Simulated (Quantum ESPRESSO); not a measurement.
# CaF2 (Fluorite): zone-centre phonons, part 3 of 4

Aim: the zone-centre modes of CaF2 (Fluorite).

Quantum ESPRESSO 7.5; DFT LDA, scalar-relativistic, plane waves, PseudoDojo norm-conserving pseudopotentials.

So far. Step 6 (Zone-centre analysis): The rule moves no optical mode by more than 0.1 cm⁻¹. Step 7 (Modes along a direction of q (1 0 0)): The field moves one mode, from 279 to 488 cm⁻¹; the others stay.

### Step 9. Zone-centre response, volume × 0.94

It starts from a fresh copy of the ground state of step 8.

ph.in reads:

```
phonons
&inputph
   prefix = 'x'
   outdir = './tmp'
   fildyn = 's.dyn'
   tr2_ph = 1.0d-18
   epsil = .true.
/
0.000000000000 0.000000000000 0.000000000000
```

The run is started by

```
> OMP_NUM_THREADS=1 mpirun -n 4 ph.x -nk 4 -in ph.in > ph.out
```

The log of the run:

```text
[banners, grids, parts of the stress and lines that vanish by symmetry left out]
[banner, memory and clock lines left out]
Program PHONON v.7.5

     ./tmp/x.save/

     IMPORTANT: XC functional enforced from input :
     Exchange-correlation= PW
                           (   1   4   0   0   0   0   0)
     Any further DFT definition will be discarded
     Please, verify this is what you really want

     G-vector sticks info

     Reading collected, re-writing distributed wavefunctions in ./tmp/

     Number and degeneracy of irreps per q-point
       N         xq(1)         xq(2)         xq(3)   N irreps
       1   0.000000000   0.000000000   0.000000000       3
        3   3   3

     Calculation of q =    0.0000000   0.0000000   0.0000000

     phonons

     bravais-lattice index     =            0
     lattice parameter (alat)  =       6.9642  a.u.
     unit-cell volume          =     238.8386 (a.u.)^3
     number of atoms/cell      =            3
     number of atomic types    =            2
     kinetic-energy cut-off    =      92.0000  Ry
     charge density cut-off    =     368.0000  Ry
     convergence threshold     =      1.0E-18
     beta                      =       0.7000
     number of iterations used =            4
     Exchange-correlation= PW
                           (   1   4   0   0   0   0   0)

     celldm(1)=    6.96423  celldm(2)=    0.00000  celldm(3)=    0.00000
     celldm(4)=    0.00000  celldm(5)=    0.00000  celldm(6)=    0.00000

     crystal axes: (cart. coord. in units of alat)
               a(1) = ( -0.7071  0.0000  0.7071 )
               a(2) = (  0.0000  0.7071  0.7071 )
               a(3) = ( -0.7071  0.7071  0.0000 )

     reciprocal axes: (cart. coord. in units 2 pi/alat)
               b(1) = ( -0.7071 -0.7071  0.7071 )
               b(2) = (  0.7071  0.7071  0.7071 )
               b(3) = ( -0.7071  0.7071 -0.7071 )

     Atoms inside the unit cell:

     Cartesian axes

     site n.  atom      mass           positions (alat units)
        1  Ca     40.0780   tau(    1) = (    0.00000    0.00000    0.00000  )
        2  F      18.9984   tau(    2) = (   -1.06066    1.06066    1.06066  )
        3  F      18.9984   tau(    3) = (   -0.35355    0.35355    0.35355  )

     Computing dynamical matrix for
                    q = (   0.0000000   0.0000000   0.0000000 )

     49 Sym.Ops. (with q -> -q+G )

     G cutoff =  452.1000  (  28571 G-vectors)     FFT grid: ( 45, 45, 45)
     number of k points=    29
                       cart. coord. in units 2pi/alat
        k(    1) = (   0.0000000   0.0000000   0.0000000), wk =   0.0039062
        k(    2) = (  -0.0883883   0.0883883  -0.0883883), wk =   0.0312500
        k(    3) = (  -0.1767767   0.1767767  -0.1767767), wk =   0.0312500
        [... further k-points left out ...]

     PseudoPot. # 1 for Ca read from file:
     ./pseudo/Ca.upf
     Pseudo is Norm-conserving + core correction, Zval = 10.0
     Using radial grid of 1724 points,  6 beta functions with:
                l(1) =   0
                l(2) =   0
                l(3) =   1
                l(4) =   1
                l(5) =   2
                l(6) =   2

     PseudoPot. # 2 for F  read from file:
     ./pseudo/F.upf
     Pseudo is Norm-conserving + core correction, Zval =  7.0
     Using radial grid of  824 points,  5 beta functions with:
                l(1) =   0
                l(2) =   0
                l(3) =   1
                l(4) =   1
                l(5) =   2

     Mode symmetry, O_h (m-3m)  point group:

     Electric field:
     Dielectric constant
     Born effective charges as d Force / d E

     Atomic displacements:
     There are    3 irreducible representations

     Representation     1      3 modes -  To be done

     Representation     2      3 modes -  To be done

     Representation     3      3 modes -  To be done

     Alpha used in Ewald sum =   2.8000

     Electric Fields Calculation

      iter #   1   av.it.:   6.7
      thresh= 1.000E-02 alpha_mix =  0.700 |ddv_scf|^2 =  2.205E-08

      iter #   2   av.it.:  13.1
      thresh= 1.485E-05 alpha_mix =  0.700 |ddv_scf|^2 =  3.064E-09

      iter #   3   av.it.:  12.6
      thresh= 5.535E-06 alpha_mix =  0.700 |ddv_scf|^2 =  4.050E-11

      iter #   4   av.it.:  13.0
      thresh= 6.364E-07 alpha_mix =  0.700 |ddv_scf|^2 =  7.466E-13

      iter #   5   av.it.:  12.6
      thresh= 8.640E-08 alpha_mix =  0.700 |ddv_scf|^2 =  1.444E-14

      iter #   6   av.it.:  12.8
      thresh= 1.201E-08 alpha_mix =  0.700 |ddv_scf|^2 =  2.308E-17

      iter #   7   av.it.:  12.4
      thresh= 4.804E-10 alpha_mix =  0.700 |ddv_scf|^2 =  1.124E-18

      iter #   8   av.it.:  12.7
      thresh= 1.060E-10 alpha_mix =  0.700 |ddv_scf|^2 =  6.620E-21

     End of electric fields calculation

          Dielectric constant in cartesian axis

          (       2.409203674       0.000000000       0.000000000 )
          (       0.000000000       2.409203674      -0.000000000 )
          (       0.000000000       0.000000000       2.409203674 )

          Effective charges (d Force / dE) in cartesian axis without acoustic sum rule applied (asr)

           atom    1  Ca    Mean Z*:        2.40030
      Ex  (        2.40030        0.00000        0.00000 )
      Ey  (        0.00000        2.40030       -0.00000 )
      Ez  (        0.00000       -0.00000        2.40030 )
           atom    2  F     Mean Z*:       -1.20005
      Ex  (       -1.20005        0.00000        0.00000 )
      Ey  (        0.00000       -1.20005       -0.00000 )
      Ez  (        0.00000       -0.00000       -1.20005 )
           atom    3  F     Mean Z*:       -1.20005
      Ex  (       -1.20005        0.00000        0.00000 )
      Ey  (        0.00000       -1.20005       -0.00000 )
      Ez  (        0.00000       -0.00000       -1.20005 )

          Effective charges Sum: Mean:        0.00020
              0.00020        0.00000        0.00000
              0.00000        0.00020       -0.00000
              0.00000       -0.00000        0.00020

          Effective charges (d Force / dE) in cartesian axis with asr applied:
           atom    1  Ca    Mean Z*:        2.40023
      E*x (        2.40023        0.00000       -0.00000 )
      E*y (        0.00000        2.40023       -0.00000 )
      E*z (       -0.00000        0.00000        2.40023 )
           atom    2  F     Mean Z*:       -1.20012
      E*x (       -1.20012       -0.00000        0.00000 )
      E*y (       -0.00000       -1.20012       -0.00000 )
      E*z (        0.00000       -0.00000       -1.20012 )
           atom    3  F     Mean Z*:       -1.20012
      E*x (       -1.20012       -0.00000       -0.00000 )
      E*y (       -0.00000       -1.20012        0.00000 )
      E*z (        0.00000        0.00000       -1.20012 )

     Representation #   1 modes #   1   2   3

     Self-consistent Calculation

      iter #   1   av.it.:   7.8
      thresh= 1.000E-02 alpha_mix =  0.700 |ddv_scf|^2 =  9.507E-07

      iter #   2   av.it.:  12.8
      thresh= 9.750E-05 alpha_mix =  0.700 |ddv_scf|^2 =  6.457E-09

      iter #   3   av.it.:  13.0
      thresh= 8.036E-06 alpha_mix =  0.700 |ddv_scf|^2 =  2.707E-11

      iter #   4   av.it.:  13.1
      thresh= 5.203E-07 alpha_mix =  0.700 |ddv_scf|^2 =  3.127E-13

      iter #   5   av.it.:  12.8
      thresh= 5.592E-08 alpha_mix =  0.700 |ddv_scf|^2 =  2.101E-16

      iter #   6   av.it.:  12.7
      thresh= 1.450E-09 alpha_mix =  0.700 |ddv_scf|^2 =  9.229E-18

[...]
End of self-consistent calculation

     Convergence has been achieved

     Representation #   2 modes #   4   5   6

     Self-consistent Calculation

[...]
End of self-consistent calculation

     Convergence has been achieved

     Representation #   3 modes #   7   8   9

     Self-consistent Calculation

      iter #   1   av.it.:   7.3
      thresh= 1.000E-02 alpha_mix =  0.700 |ddv_scf|^2 =  9.008E-07

      iter #   2   av.it.:  12.8
      thresh= 9.491E-05 alpha_mix =  0.700 |ddv_scf|^2 =  1.157E-07

      iter #   3   av.it.:  12.6
      thresh= 3.401E-05 alpha_mix =  0.700 |ddv_scf|^2 =  9.176E-10

      iter #   4   av.it.:  12.5
      thresh= 3.029E-06 alpha_mix =  0.700 |ddv_scf|^2 =  3.695E-12

      iter #   5   av.it.:  12.7
      thresh= 1.922E-07 alpha_mix =  0.700 |ddv_scf|^2 =  1.068E-14

      iter #   6   av.it.:  12.8
      thresh= 1.033E-08 alpha_mix =  0.700 |ddv_scf|^2 =  1.238E-16

      iter #   7   av.it.:  13.2
      thresh= 1.113E-09 alpha_mix =  0.700 |ddv_scf|^2 =  2.852E-19

     End of self-consistent calculation

     Convergence has been achieved

     Number of q in the star =    1
     List of q in the star:
          1   0.000000000   0.000000000   0.000000000

          Dielectric constant in cartesian axis

          (       2.409203674       0.000000000       0.000000000 )
          (       0.000000000       2.409203674      -0.000000000 )
          (       0.000000000       0.000000000       2.409203674 )

          Effective charges (d Force / dE) in cartesian axis without acoustic sum rule applied (asr)

           atom    1  Ca    Mean Z*:        2.40030
      Ex  (        2.40030        0.00000        0.00000 )
      Ey  (        0.00000        2.40030       -0.00000 )
      Ez  (        0.00000       -0.00000        2.40030 )
           atom    2  F     Mean Z*:       -1.20005
      Ex  (       -1.20005        0.00000        0.00000 )
      Ey  (        0.00000       -1.20005       -0.00000 )
      Ez  (        0.00000       -0.00000       -1.20005 )
           atom    3  F     Mean Z*:       -1.20005
      Ex  (       -1.20005        0.00000        0.00000 )
      Ey  (        0.00000       -1.20005       -0.00000 )
      Ez  (        0.00000       -0.00000       -1.20005 )

          Effective charges Sum: Mean:        0.00020
              0.00020        0.00000        0.00000
              0.00000        0.00020       -0.00000
              0.00000       -0.00000        0.00020

          Effective charges (d Force / dE) in cartesian axis with asr applied:
           atom    1  Ca    Mean Z*:        2.40023
      E*x (        2.40023        0.00000       -0.00000 )
      E*y (        0.00000        2.40023       -0.00000 )
      E*z (       -0.00000        0.00000        2.40023 )
           atom    2  F     Mean Z*:       -1.20012
      E*x (       -1.20012       -0.00000        0.00000 )
      E*y (       -0.00000       -1.20012       -0.00000 )
      E*z (        0.00000       -0.00000       -1.20012 )
           atom    3  F     Mean Z*:       -1.20012
      E*x (       -1.20012       -0.00000       -0.00000 )
      E*y (       -0.00000       -1.20012        0.00000 )
      E*z (        0.00000        0.00000       -1.20012 )

     Diagonalizing the dynamical matrix

     q = (    0.000000000   0.000000000   0.000000000 )

 **************************************************************************
     freq (    1) =      -0.050003 [THz] =      -1.667930 [cm-1]
     freq (    2) =      -0.050003 [THz] =      -1.667930 [cm-1]
     freq (    3) =      -0.050003 [THz] =      -1.667930 [cm-1]
     freq (    4) =       9.705681 [THz] =     323.746667 [cm-1]
     freq (    5) =       9.705681 [THz] =     323.746667 [cm-1]
     freq (    6) =       9.705681 [THz] =     323.746667 [cm-1]
     freq (    7) =      11.250732 [THz] =     375.284013 [cm-1]
     freq (    8) =      11.250732 [THz] =     375.284013 [cm-1]
     freq (    9) =      11.250732 [THz] =     375.284013 [cm-1]
 **************************************************************************

     Mode symmetry, O_h (m-3m)  point group:

     freq (   1-   3) =         -1.7  [cm-1]   --> T_1u G_15  G_4- I
     freq (   4-   6) =        323.7  [cm-1]   --> T_1u G_15  G_4- I
     freq (   7-   9) =        375.3  [cm-1]   --> T_2g G_25' G_5+ R
```

The job ended after 4.5 min (4 MPI ranks of Arm Neoverse V1, shared host).

This step gave:

```yaml
miss_of_the_charge_sum_rule: 2.00e-4 e
largest_acoustic_frequency_at_the_zone_centre_before_the_sum_rule: -1.67 cm⁻¹
highest_optical_zone_centre_mode_no_lo_to_term: 375.3 cm⁻¹
lowest_optical_zone_centre_mode: 323.8 cm⁻¹
mean_high_frequency_dielectric_constant: 2.409
largest_born_charge_in_size_third_of_the_trace: 2.400 e
```

Born charge (rows field, columns displacement), before the sum rule (e), principal values of the symmetric part by kind of site:

```tsv
atom	atoms with these values	low	middle	high	mean
Ca1	1	2.40	2.40	2.40	2.40
F2	2	-1.20	-1.20	-1.20	-1.20
```

In full for F2:

```
-1.20  0.00  0.00
 0.00 -1.20  0.00
 0.00  0.00 -1.20
```

High-frequency dielectric tensor:

```
2.41 0.00 0.00
0.00 2.41 0.00
0.00 0.00 2.41
```

The highest optical mode without the LO-TO term lies at 375.3 cm⁻¹, and the lowest at 323.8 cm⁻¹.

### Step 10. Self-consistent run for the response, volume × 0.97

scf.in reads:

```
&control
   calculation = 'scf'
   prefix = 'x'
   outdir = './tmp'
   pseudo_dir = './pseudo'
   tprnfor = .true.
   tstress = .true.
/
&system
   ibrav = 0
   nat = 3
   ntyp = 2
   ecutwfc = 92.0
   occupations = 'fixed'
   nbnd = 14
/
&electrons
   conv_thr = 1.0d-12
   mixing_beta = 0.7
   electron_maxstep = 100
/
ATOMIC_SPECIES
 Ca     40.0780  Ca.upf
 F      18.9984  F.upf
CELL_PARAMETERS angstrom
    -2.633342125    0.000000000    2.633342125
     0.000000000    2.633342125    2.633342125
    -2.633342125    2.633342125    0.000000000
ATOMIC_POSITIONS crystal
 Ca     0.000000000   0.000000000   0.000000000
 F      0.750000000   0.750000000   0.750000000
 F      0.250000000   0.250000000   0.250000000
K_POINTS automatic
 8 8 8 0 0 0
```

The run is started by

```
> OMP_NUM_THREADS=1 mpirun -n 4 pw.x -nk 4 -in scf.in > scf.out
```

The log of the run:

```text
[banners, grids, parts of the stress and lines that vanish by symmetry left out]
[banner, memory and clock lines left out]
Program PWSCF v.7.5

[...]
kinetic-energy cutoff     =      92.0000  Ry
     charge density cutoff     =     368.0000  Ry
     scf convergence threshold =      1.0E-12
[...]
Exchange-correlation= SLA  PW   NOGX NOGC
                           (   1   4   0   0   0   0   0)
[...]
48 Sym. Ops., with inversion, found
[...]
number of k points=    29
[...]
End of self-consistent calculation
[...]
highest occupied, lowest unoccupied level (ev):     4.0977   11.7181
!    total energy              =    -176.20505142 Ry
[...]
convergence has been achieved in  12 iterations
[...]
atom    1 type  1   force =    -0.00000000   -0.00000000    0.00000000
     atom    2 type  2   force =     0.00000000    0.00000000   -0.00000000
     atom    3 type  2   force =     0.00000000    0.00000000    0.00000000
     Total force =     0.000000     Total SCF correction =     0.000000
[...]
total   stress  (Ry/bohr**3)                   (kbar)     P=       33.13
[...]
XML data file, charge density, pseudopotentials, collected wavefunctions
```

Wall time 13 s (4 MPI ranks); 50 s of CPU time.

Numbers from this step:

| Property | Result |
| --- | --- |
| volume per atom | 12.17 Å³ |
| pressure | 3.313 GPa |
| gap on the k-mesh | 7.620 eV |

### Step 11. Zone-centre response, volume × 0.97

It starts from a fresh copy of the ground state of step 10.

ph.in is that of step 9.

The run is started by

```
> OMP_NUM_THREADS=1 mpirun -n 4 ph.x -nk 4 -in ph.in > ph.out
```

The log of the run:

```text
[banners, grids, parts of the stress and lines that vanish by symmetry left out]
[banner, memory and clock lines left out]
Program PHONON v.7.5

[...]
Exchange-correlation= PW
                           (   1   4   0   0   0   0   0)
[...]
kinetic-energy cut-off    =      92.0000  Ry
     charge density cut-off    =     368.0000  Ry
     convergence threshold     =      1.0E-18
[...]
Exchange-correlation= PW
                           (   1   4   0   0   0   0   0)
[...]
q = (   0.0000000   0.0000000   0.0000000 )
     49 Sym.Ops. (with q -> -q+G )
     G cutoff =  461.6687  (  29603 G-vectors)     FFT grid: ( 45, 45, 45)
     number of k points=    29
[...]
Mode symmetry, O_h (m-3m)  point group:
[...]
Dielectric constant
[...]
End of electric fields calculation
          Dielectric constant in cartesian axis
          (       2.386118696       0.000000000       0.000000000 )
[...]
Effective charges Sum: Mean:        0.00020
[...]
Effective charges (d Force / dE) in cartesian axis with asr applied:
           atom    1  Ca    Mean Z*:        2.39053
[...]
atom    2  F     Mean Z*:       -1.19527
[...]
atom    3  F     Mean Z*:       -1.19527
[...]
q = (    0.000000000   0.000000000   0.000000000 )
[...]
freq (    1) =      -0.063674 [THz] =      -2.123933 [cm-1]
     freq (    2) =      -0.063674 [THz] =      -2.123933 [cm-1]
     freq (    3) =      -0.063674 [THz] =      -2.123933 [cm-1]
     freq (    4) =       9.017386 [THz] =     300.787633 [cm-1]
     freq (    5) =       9.017386 [THz] =     300.787633 [cm-1]
     freq (    6) =       9.017386 [THz] =     300.787633 [cm-1]
     freq (    7) =      10.698094 [THz] =     356.849992 [cm-1]
     freq (    8) =      10.698094 [THz] =     356.849992 [cm-1]
     freq (    9) =      10.698094 [THz] =     356.849992 [cm-1]
[...]
Mode symmetry, O_h (m-3m)  point group:
     freq (   1-   3) =         -2.1  [cm-1]   --> T_1u G_15  G_4- I
     freq (   4-   6) =        300.8  [cm-1]   --> T_1u G_15  G_4- I
     freq (   7-   9) =        356.8  [cm-1]   --> T_2g G_25' G_5+ R
```

It took 4.5 min on 4 MPI ranks; 18 min of CPU time.

This step gave:

- largest acoustic frequency at the zone centre before the sum rule: -2.12 cm⁻¹
- highest optical zone-centre mode (no LO-TO term): 356.9 cm⁻¹
- lowest optical zone-centre mode: 300.8 cm⁻¹
- mean high-frequency dielectric constant: 2.386
- largest Born charge in size (third of the trace): 2.391 e

Born charge (rows field, columns displacement), before the sum rule (e), principal values of the symmetric part by kind of site:

```tsv
atom	atoms with these values	low	middle	high	mean
Ca1	1	2.39	2.39	2.39	2.39
F2	2	-1.20	-1.20	-1.20	-1.20
```

In full for Ca1:

```
2.39 0.00 0.00
0.00 2.39 0.00
0.00 0.00 2.39
```

The highest optical mode without the LO-TO term lies at 356.9 cm⁻¹, -18.4 from the run before, and the lowest at 300.8 cm⁻¹.

### Step 12. Ground state, volume × 1.03

Edit scf.in of step 10 so:

```diff
@@ -25,5 +25,5 @@
 CELL_PARAMETERS angstrom
-    -2.633342125    0.000000000    2.633342125
-     0.000000000    2.633342125    2.633342125
-    -2.633342125    2.633342125    0.000000000
+    -2.686555293    0.000000000    2.686555293
+     0.000000000    2.686555293    2.686555293
+    -2.686555293    2.686555293    0.000000000
 ATOMIC_POSITIONS crystal
```

The run is started by

```
> OMP_NUM_THREADS=1 mpirun -n 4 pw.x -nk 4 -in scf.in > scf.out
```

The log of the run:

```text
[banners, grids, parts of the stress and lines that vanish by symmetry left out]
[banner, memory and clock lines left out]
Program PWSCF v.7.5

[...]
kinetic-energy cutoff     =      92.0000  Ry
     charge density cutoff     =     368.0000  Ry
     scf convergence threshold =      1.0E-12
[...]
Exchange-correlation= SLA  PW   NOGX NOGC
                           (   1   4   0   0   0   0   0)
[...]
48 Sym. Ops., with inversion, found
[...]
number of k points=    29
[...]
End of self-consistent calculation
[...]
highest occupied, lowest unoccupied level (ev):     3.4589   10.7024
!    total energy              =    -176.20514267 Ry
[...]
convergence has been achieved in  14 iterations
[...]
atom    1 type  1   force =    -0.00000000   -0.00000000    0.00000000
     atom    2 type  2   force =     0.00000000    0.00000000    0.00000000
     atom    3 type  2   force =    -0.00000000   -0.00000000   -0.00000000
     Total force =     0.000000     Total SCF correction =     0.000000
[...]
total   stress  (Ry/bohr**3)                   (kbar)     P=      -28.19
[...]
XML data file, charge density, pseudopotentials, collected wavefunctions
```

Run time: 15 s. Hardware: 4 MPI ranks; 58 s of CPU time.

Read from the output:

```yaml
volume_per_atom: 12.93 Å³
pressure: -2.819 GPa
gap_on_the_k_mesh: 7.244 eV
```

[end of part 3 of 4]

[Host names and launcher messages were left out of these logs when they were recorded.]

[Logs are printed without paths, hosts, clocks, repeated set-up lines and the standing remarks that a program may print on its own settings, such as how far it seeks lower states.]

[Hosts, paths, dates, database ids (printed as entryN), source tags and the programs' standing remarks are cut or masked in the printed files.]
